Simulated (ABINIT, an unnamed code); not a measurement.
## HgS (Cinnabar): G0W0 on several meshes in ABINIT

Aim: the GW shift of HgS (Cinnabar) against the k mesh.

Main program and level: ABINIT 10.8.3; PBE and many-body steps on it, plane waves.

### Step 1. Starting point

It takes space group P3_221 (No. 154, trigonal). The conventional cell has a = 4.145 Å, b = 4.145 Å, c = 9.496 Å, α = 90.00°, β = 90.00°, γ = 120.00°. Nearest to Hg lie 2 S at 2.37 Å. Nearest to S lie 2 Hg at 2.37 Å. Farther neighbours and most contacts between anions are not listed.

The cell and positions come from the Crystallography Open Database and are kept as given unless a step says otherwise. Spin-orbit coupling is left out unless a step names it.

### Step 2. Empty states on the mesh, 3×3×2 mesh, 506 bands

This step: ABINIT 10.8.3; DFT, PBE, plane waves, norm-conserving pseudopotentials.

The sums over transitions need many empty states on a uniform mesh; this step solves for them.

The input, run.abi:

```
acell 3*1.0 Angstrom
rprim 
  4.145000000008 -0.000000000002 0.000000000000
  -2.072500000002 3.589675298694 0.000000000000
  0.000000000000 0.000000000000 9.496000000000
ntypat 2
znucl 80 16
natom 6
typat 1 1 1 2 2 2
xred 
  0.719800000000 0.000000000000 0.666666666667
  0.000000000000 0.719800000000 0.333333333333
  0.280200000000 0.280200000000 0.000000000000
  0.488900000000 0.000000000000 0.166666666667
  0.000000000000 0.488900000000 0.833333333333
  0.511100000000 0.511100000000 0.500000000000
pp_dirpath "pseudos"
pseudos "Hg.upf, S.upf"
ecut 29
ngkpt 3 3 2
nshiftk 1
shiftk 0 0 0
kptopt 1
chksymbreak 0
iscf -2
irdden 1
istwfk *1
nband 506
nbdbuf 46
tolwfr 1e-09
nstep 60
prtvol 0
indata_prefix "in"
outdata_prefix "out"
tmpdata_prefix "tmp"
```

The run is started by

```sh
> OMP_NUM_THREADS=1 mpirun -n 8 abinit run.abi > log
```

Numbers of over 12 decimals in the logs are rounded to 6 here.

The program printed:

```text
.Version 10.8.3 of ABINIT. v10.8.2 released Aug 2026.

 Symmetries : space group P3_2 2 1 (#154); Bravais hP (primitive hexag.)
[... echo of the input left out ...]
== DATASET  1 ==================================================================
-   mpi_nproc: 8, omp_nthreads: 1 (-1 if OMP is not activated)
-    --> not optimal distribution: autoparal keyword recommended in input file <--

--- !DatasetInfo
iteration_state: {dtset: 1, }
dimensions: {natom: 6, nkpt: 6, mband: 506, nsppol: 1, nspinor: 1, nspden: 1, mpw: 7195, }
cutoff_energies: {ecut:  29.0, pawecutdg:  -1.0, }
[...]
4.47357    4.47357    4.49967    4.50285    4.50949    4.50953    4.51933    4.53512
   4.55020    4.55068    4.55802    4.55878    4.57137    4.57281    4.57646    4.58954
   4.60453    4.60634
 prteigrs : prtvol=0 or 1, do not print more k-points.

== END DATASET(S) ==============================================================
================================================================================

 -outvars: echo values of variables after computation  --------
            nband         506
             nkpt           6
          spgroup         154
 [... the other variables as echoed above ...]

 Calculation completed.
```

Wall time 4.6 min (8 MPI ranks of Arm Neoverse V2, shared host); peak memory 0.97 GiB.

This step gave:

| Quantity | Value |
| --- | --- |
| gap | 1.441 eV |
| k of the valence top | 0, 0, 0 |
| k of the conduction bottom | 0, 0, 0 |
| least direct gap | 1.441 eV |
| k points computed | 6 |
| lowest point of the top converged band, above the valence top | 110.6524 eV |

On this mesh the gap is 1.441 eV.

The density comes from a self-consistent run that is not shown.

### Step 3. Screening, 3×3×2 mesh, 211 bands, screening to 141.5 eV

The RPA dielectric matrix is built and inverted for each q.

This step: RPA screening on PBE, plane waves, norm-conserving pseudopotentials.

run.abi, as its differences from that of step 2:

```diff
@@ -24,10 +24,11 @@
 chksymbreak 0
-iscf -2
-irdden 1
 istwfk *1
-nband 506
-nbdbuf 46
-tolwfr 1e-09
-nstep 60
-prtvol 0
+occopt 1
+irdwfk 1
+optdriver 3
+nband 211
+ecuteps 5.2
+inclvkb 2
+awtr 1
+symchi 1
 indata_prefix "in"
```

The program printed:

```text
.Version 10.8.3 of ABINIT. v10.8.2 released Aug 2026.

 Symmetries : space group P3_2 2 1 (#154); Bravais hP (primitive hexag.)
[... echo of the input left out ...]
== DATASET  1 ==================================================================
-   mpi_nproc: 8, omp_nthreads: 1 (-1 if OMP is not activated)

--- !DatasetInfo
iteration_state: {dtset: 1, }
dimensions: {natom: 6, nkpt: 6, mband: 211, nsppol: 1, nspinor: 1, nspden: 1, mpw: 7195, }
cutoff_energies: {ecut:  29.0, pawecutdg:  -1.0, }
electrons: {nelect:   7.80000000E+01, charge:   0.00000000E+00, occopt:   1.00000000E+00, tsmear:   1.00000000E-02, }

 SCREENING: Calculation of the susceptibility and dielectric matrices

 Based on a program developped by R.W. Godby, V. Olevano, G. Onida, and L. Reining.
 Incorporated in ABINIT by V. Olevano, G.-M. Rignanese, and M. Torrent.
.Using double precision arithmetic ; gwpc =  8

[... cell and pseudopotentials left out ...]
--------------------------------------------------------------------------------

 ==== K-mesh for the wavefunctions ====
 Number of points in the irreducible wedge :     6
[... list of points left out ...]
 Together with  6 symmetry operations and time-reversal symmetry
 yields    18 points in the full Brillouin Zone.

 ==== Q-mesh for the screening function ====
 Number of points in the irreducible wedge :     6
[... list of points left out ...]
 Together with  6 symmetry operations and time-reversal symmetry
 yields    18 points in the full Brillouin Zone.

 setmesh: FFT mesh size selected  =    27x   27x   72
          total number of points  =        52488

 vcoul_init : cutoff-mode = AUXILIARY_FUNCTION
 q-points for optical limit:   1
     1)      0.000010    0.000020    0.000030

- screening: taking advantage of time-reversal symmetry
- Maximum band index for partially occupied states nbvw = 39
- Remaining bands to be divided among processors   nbcw = 172
- Number of bands treated by each node ~21

 Number of electrons calculated from density =   78.0000; Expected =   78.0000
 average of density, n =  0.081805
 r_s =    1.4290
 omega_plasma =   27.5895 [eV]

 calculating chi0 at frequencies [eV] :
  1    0.000000E+00    0.000000E+00
  2    0.000000E+00    2.758954E+01

--------------------------------------------------------------------------------
  q-point number  1        q = ( 0.000000, 0.000000, 0.000000) [r.l.u.]
--------------------------------------------------------------------------------
[... chi0 elements left out ...]
 For q-point:  0.000010 0.000020 0.000030
  dielectric constant =   8.5200
  dielectric constant without local fields =   9.9005

  Average fulfillment of the sum rule on Im[epsilon] for q-point    1 :     70.12  [%]
[... wings left out ...]
  q-point number  2        q = ( 0.333333, 0.000000, 0.000000) [r.l.u.]
--------------------------------------------------------------------------------
[... chi0 elements left out ...]
  Average fulfillment of the sum rule on Im[epsilon] for q-point    2 :     71.57  [%]

 [... 4 further q-points ...]
```

Wall time 1.8 min (8 MPI ranks); peak memory 3.9 GiB.

Numbers from this step:

```
ε∞ with local fields, on this mesh, along the program's q direction : 8.52
the same without local fields                                       : 9.900
plasma frequency                                                    : 27.59 eV
plane waves in the screening matrix                                 : 493
```

Local fields lower ε∞ by 14 %. On a Γ-centred mesh this coarse the value itself is usually too large, while a short band sum pulls it down.

### Step 4. 3×3×2

The self-energy is evaluated for the states that the input lists, and the levels follow from it, in one-shot runs by the linearised quasiparticle equation.

This step: G0W0 on PBE, plane waves, norm-conserving pseudopotentials.

run.abi, as its differences from that of step 3:

```diff
@@ -27,8 +27,15 @@
 irdwfk 1
-optdriver 3
+optdriver 4
 nband 211
+gwcalctyp 0
+ecutsigx 29
+symsigma 1
+nkptgw 1
+kptgw 
+  0.0000000000 0.0000000000 0.0000000000
+bdgw 
+  38 42
 ecuteps 5.2
-inclvkb 2
-awtr 1
-symchi 1
+irdscr 1
+ppmodel 1
 indata_prefix "in"
```

The program printed:

```text
.Version 10.8.3 of ABINIT. v10.8.2 released Aug 2026.

 Symmetries : space group P3_2 2 1 (#154); Bravais hP (primitive hexag.)
[... echo of the input left out ...]
== DATASET  1 ==================================================================
-   mpi_nproc: 8, omp_nthreads: 1 (-1 if OMP is not activated)

--- !DatasetInfo
iteration_state: {dtset: 1, }
dimensions: {natom: 6, nkpt: 6, mband: 211, nsppol: 1, nspinor: 1, nspden: 1, mpw: 7195, }
cutoff_energies: {ecut:  29.0, pawecutdg:  -1.0, }
electrons: {nelect:   7.80000000E+01, charge:   0.00000000E+00, occopt:   1.00000000E+00, tsmear:   1.00000000E-02, }

 SIGMA: Calculation of the GW corrections

 Based on a program developped by R.W. Godby, V. Olevano, G. Onida, and L. Reining.
 Incorporated in ABINIT by V. Olevano, G.-M. Rignanese, and M. Torrent.
.Using double precision arithmetic ; gwpc =  8

[... cell and pseudopotentials left out ...]
--------------------------------------------------------------------------------

 ==== K-mesh for the wavefunctions ====
 Number of points in the irreducible wedge :     6
[... list of points left out ...]
 Together with  6 symmetry operations and time-reversal symmetry
 yields    18 points in the full Brillouin Zone.

 ==== Q-mesh for screening function ====
 Number of points in the irreducible wedge :     6
[... list of points left out ...]
 Together with  6 symmetry operations and time-reversal symmetry
 yields    18 points in the full Brillouin Zone.

 vcoul_init : cutoff-mode = AUXILIARY_FUNCTION
 q-points for optical limit:   1
     1)      0.000010    0.000020    0.000030
 setmesh: FFT mesh size selected  =    36x   36x   90
          total number of points  =       116640

 Number of electrons calculated from density =   78.0000; Expected =   78.0000
 average of density, n =  0.081805
 r_s =    1.4290
 omega_plasma =   27.5895 [eV]

 === KS Band Gaps ===
  >>>> For spin  1
   Minimum direct gap =   1.4408 [eV], located at k-point      :   0.0000  0.0000  0.0000
   Fundamental gap    =   1.4408 [eV], Top of valence bands at :   0.0000  0.0000  0.0000
                                       Bottom of conduction at :   0.0000  0.0000  0.0000
 SIGMA fundamental parameters:
 PLASMON POLE MODEL  1
 number of plane-waves for SigmaX                 7195
 number of plane-waves for SigmaC and W            493
 number of plane-waves for wavefunctions          7195
 number of bands                                   211
 number of independent spin polarizations            1
 number of spinorial components                      1
 number of k-points in IBZ                           6
 number of q-points in IBZ                           6
 number of symmetry operations                       6
 number of k-points in BZ                           18
 number of q-points in BZ                           18
 number of frequencies for dSigma/dE                 9
 frequency step for dSigma/dE [eV]                0.25
 number of omega for Sigma on real axis              0
 max omega for Sigma on real axis  [eV]           0.00
 zcut for avoiding poles [eV]                     0.10

 EPSILON^-1 parameters (SCR file):
 dimension of the eps^-1 matrix on file            493
 dimension of the eps^-1 matrix used               493
 number of plane-waves for wavefunctions          7195
 number of bands                                   211
 number of q-points in IBZ                           6
 number of frequencies                               2
 number of real frequencies                          1
 number of imag frequencies                          1

 matrix elements of self-energy operator (all in [eV])

 Perturbative Calculation

--- !SelfEnergy_ee
iteration_state: {dtset: 1, }
kpoint     : [   0.000,    0.000,    0.000, ]
spin       : 1
KS_gap     :    1.441
QP_gap     :    2.303
Delta_QP_KS:    0.862
data: !SigmaeeData |
     Band     E0 <VxcDFT>   SigX SigC(E0)      Z dSigC/dE  Sig(E)    E-E0       E
       38   5.528 -14.925 -17.528   2.276   0.789  -0.267 -15.183  -0.258   5.270
       39   5.528 -14.925 -17.528   2.276   0.789  -0.267 -15.183  -0.258   5.270
       40   6.969 -14.971 -11.802  -2.419   0.806  -0.240 -14.366   0.605   7.574
       41   8.914 -11.785  -7.668  -3.507   0.818  -0.222 -11.286   0.500   9.413
       42   8.914 -11.785  -7.668  -3.507   0.818  -0.222 -11.286   0.500   9.413

== END DATASET(S) ==============================================================
================================================================================

 -outvars: echo values of variables after computation  --------
           etotal      0.0000000000E+00
            nband         211
             nkpt           6
          spgroup         154
 [... the other variables as echoed above ...]

 Calculation completed.
```

The job ended after 11 s (8 MPI ranks; peak memory 2.4 GiB; 88 s of CPU time).

This step gave:

- G0W0 gap on the points computed: 2.304 eV
- starting gap on the mesh: 1.441 eV
- k of the valence top: 0, 0, 0
- k of the conduction bottom: 0, 0, 0
- Z at the valence top: 0.789
- Z at the conduction bottom: 0.806
- least direct G0W0 gap on the computed points: 2.304 eV

The gap on the mesh goes from 1.44 eV to 2.30 eV, a correction of +0.86 eV.

### Step 5. Empty states on the mesh, 3×3×1 mesh, 231 bands

This step: DFT, PBE, plane waves, norm-conserving pseudopotentials.

run.abi, as its differences from that of step 4:

```diff
@@ -19,3 +19,3 @@
 ecut 29
-ngkpt 3 3 2
+ngkpt 3 3 1
 nshiftk 1
@@ -24,18 +24,10 @@
 chksymbreak 0
+iscf -2
+irdden 1
 istwfk *1
-occopt 1
-irdwfk 1
-optdriver 4
-nband 211
-gwcalctyp 0
-ecutsigx 29
-symsigma 1
-nkptgw 1
-kptgw 
-  0.0000000000 0.0000000000 0.0000000000
-bdgw 
-  38 42
-ecuteps 5.2
-irdscr 1
-ppmodel 1
+nband 231
+nbdbuf 20
+tolwfr 1e-09
+nstep 60
+prtvol 0
 indata_prefix "in"
```

The program printed:

```text
.Version 10.8.3 of ABINIT. v10.8.2 released Aug 2026.

 Symmetries : space group P3_2 2 1 (#154); Bravais hP (primitive hexag.)
[... echo of the input left out ...]
== DATASET  1 ==================================================================
-   mpi_nproc: 8, omp_nthreads: 1 (-1 if OMP is not activated)
-    --> not optimal distribution: autoparal keyword recommended in input file <--

--- !DatasetInfo
iteration_state: {dtset: 1, }
dimensions: {natom: 6, nkpt: 3, mband: 231, nsppol: 1, nspinor: 1, nspden: 1, mpw: 7195, }
cutoff_energies: {ecut:  29.0, pawecutdg:  -1.0, }
[...]
2.35316    2.39240    2.39240    2.39284    2.40558    2.40558    2.41711    2.43689
   2.43689    2.44349    2.44349    2.44724    2.46461    2.50190    2.50357    2.50359
   2.52933    2.52949    2.53524    2.53585    2.54160    2.55286    2.56655
 prteigrs : prtvol=0 or 1, do not print more k-points.

== END DATASET(S) ==============================================================
================================================================================

 -outvars: echo values of variables after computation  --------
            nband         231
             nkpt           3
          spgroup         154
 [... the other variables as echoed above ...]

 Calculation completed.
```

The job ended after 77 s (8 MPI ranks; peak memory 0.69 GiB; 10 min of CPU time).

This step gave:

| Quantity | Value |
| --- | --- |
| gap | 1.441 eV |
| k of the valence top | 0, 0, 0 |
| k of the conduction bottom | 0, 0, 0 |
| least direct gap | 1.441 eV |
| k points computed | 3 |
| lowest point of the top converged band, above the valence top | 58.5692 eV |

On this mesh the gap is 1.441 eV.

### Step 6. Screening, 3×3×1 mesh, 211 bands, screening to 141.5 eV

This step: RPA screening on PBE, plane waves, norm-conserving pseudopotentials.

run.abi, as its differences from that of step 5:

```diff
@@ -24,10 +24,11 @@
 chksymbreak 0
-iscf -2
-irdden 1
 istwfk *1
-nband 231
-nbdbuf 20
-tolwfr 1e-09
-nstep 60
-prtvol 0
+occopt 1
+irdwfk 1
+optdriver 3
+nband 211
+ecuteps 5.2
+inclvkb 2
+awtr 1
+symchi 1
 indata_prefix "in"
```

The program printed:

```text
.Version 10.8.3 of ABINIT. v10.8.2 released Aug 2026.

 Symmetries : space group P3_2 2 1 (#154); Bravais hP (primitive hexag.)
[... echo of the input left out ...]
== DATASET  1 ==================================================================
-   mpi_nproc: 8, omp_nthreads: 1 (-1 if OMP is not activated)

--- !DatasetInfo
iteration_state: {dtset: 1, }
dimensions: {natom: 6, nkpt: 3, mband: 211, nsppol: 1, nspinor: 1, nspden: 1, mpw: 7195, }
cutoff_energies: {ecut:  29.0, pawecutdg:  -1.0, }
electrons: {nelect:   7.80000000E+01, charge:   0.00000000E+00, occopt:   1.00000000E+00, tsmear:   1.00000000E-02, }

 SCREENING: Calculation of the susceptibility and dielectric matrices

 Based on a program developped by R.W. Godby, V. Olevano, G. Onida, and L. Reining.
 Incorporated in ABINIT by V. Olevano, G.-M. Rignanese, and M. Torrent.
.Using double precision arithmetic ; gwpc =  8

[... cell and pseudopotentials left out ...]
--------------------------------------------------------------------------------

 ==== K-mesh for the wavefunctions ====
 Number of points in the irreducible wedge :     3
[... list of points left out ...]
 Together with  6 symmetry operations and time-reversal symmetry
 yields     9 points in the full Brillouin Zone.

 ==== Q-mesh for the screening function ====
 Number of points in the irreducible wedge :     3
[... list of points left out ...]
 Together with  6 symmetry operations and time-reversal symmetry
 yields     9 points in the full Brillouin Zone.

 setmesh: FFT mesh size selected  =    27x   27x   72
          total number of points  =        52488

 vcoul_init : cutoff-mode = AUXILIARY_FUNCTION
 q-points for optical limit:   1
     1)      0.000010    0.000020    0.000030

- screening: taking advantage of time-reversal symmetry
- Maximum band index for partially occupied states nbvw = 39
- Remaining bands to be divided among processors   nbcw = 172
- Number of bands treated by each node ~21

 Number of electrons calculated from density =   78.0000; Expected =   78.0000
 average of density, n =  0.081805
 r_s =    1.4290
 omega_plasma =   27.5895 [eV]

 calculating chi0 at frequencies [eV] :
  1    0.000000E+00    0.000000E+00
  2    0.000000E+00    2.758954E+01

--------------------------------------------------------------------------------
  q-point number  1        q = ( 0.000000, 0.000000, 0.000000) [r.l.u.]
--------------------------------------------------------------------------------
[... chi0 elements left out ...]
 For q-point:  0.000010 0.000020 0.000030
  dielectric constant =   8.5916
  dielectric constant without local fields =  10.0061

  Average fulfillment of the sum rule on Im[epsilon] for q-point    1 :     70.08  [%]
[... wings left out ...]
  q-point number  2        q = ( 0.333333, 0.000000, 0.000000) [r.l.u.]
--------------------------------------------------------------------------------
[... chi0 elements left out ...]
  Average fulfillment of the sum rule on Im[epsilon] for q-point    2 :     71.51  [%]

 [... 1 further q-points ...]
```

Run time: 39 s. Hardware: 8 MPI ranks; peak memory 2.5 GiB; 5.1 min of CPU time.

Numbers from this step:

```
ε∞ with local fields, on this mesh, along the program's q direction : 8.592
the same without local fields                                       : 10.01
plasma frequency                                                    : 27.59 eV
plane waves in the screening matrix                                 : 493
```

(Part 1 of 2 ends here.)

[Paths, hosts, dates, memory and timing lines, banners, echoed tables and standing remarks are left out of the program output.]

[Logs are printed without paths, hosts, clocks, repeated set-up lines and the standing remarks that a program may print on its own settings, such as how far it seeks lower states.]

[Runs of the session that timed out or met a known fault of the program may be left out.]

[Hosts, paths, dates, database ids (printed as entryN), source tags and the programs' standing remarks are cut or masked in the printed files.]

[G0W0 gaps are taken among the corrected bands and points alone; a level outside them can change the order at an edge.]

[Where the unnamed code stands beside ABINIT at settings called matched, ABINIT's density can come from a denser mesh and the files from another edition; pairs whose starting gaps differed by over 0.03 eV were left out, so agreement reads better than it is.]
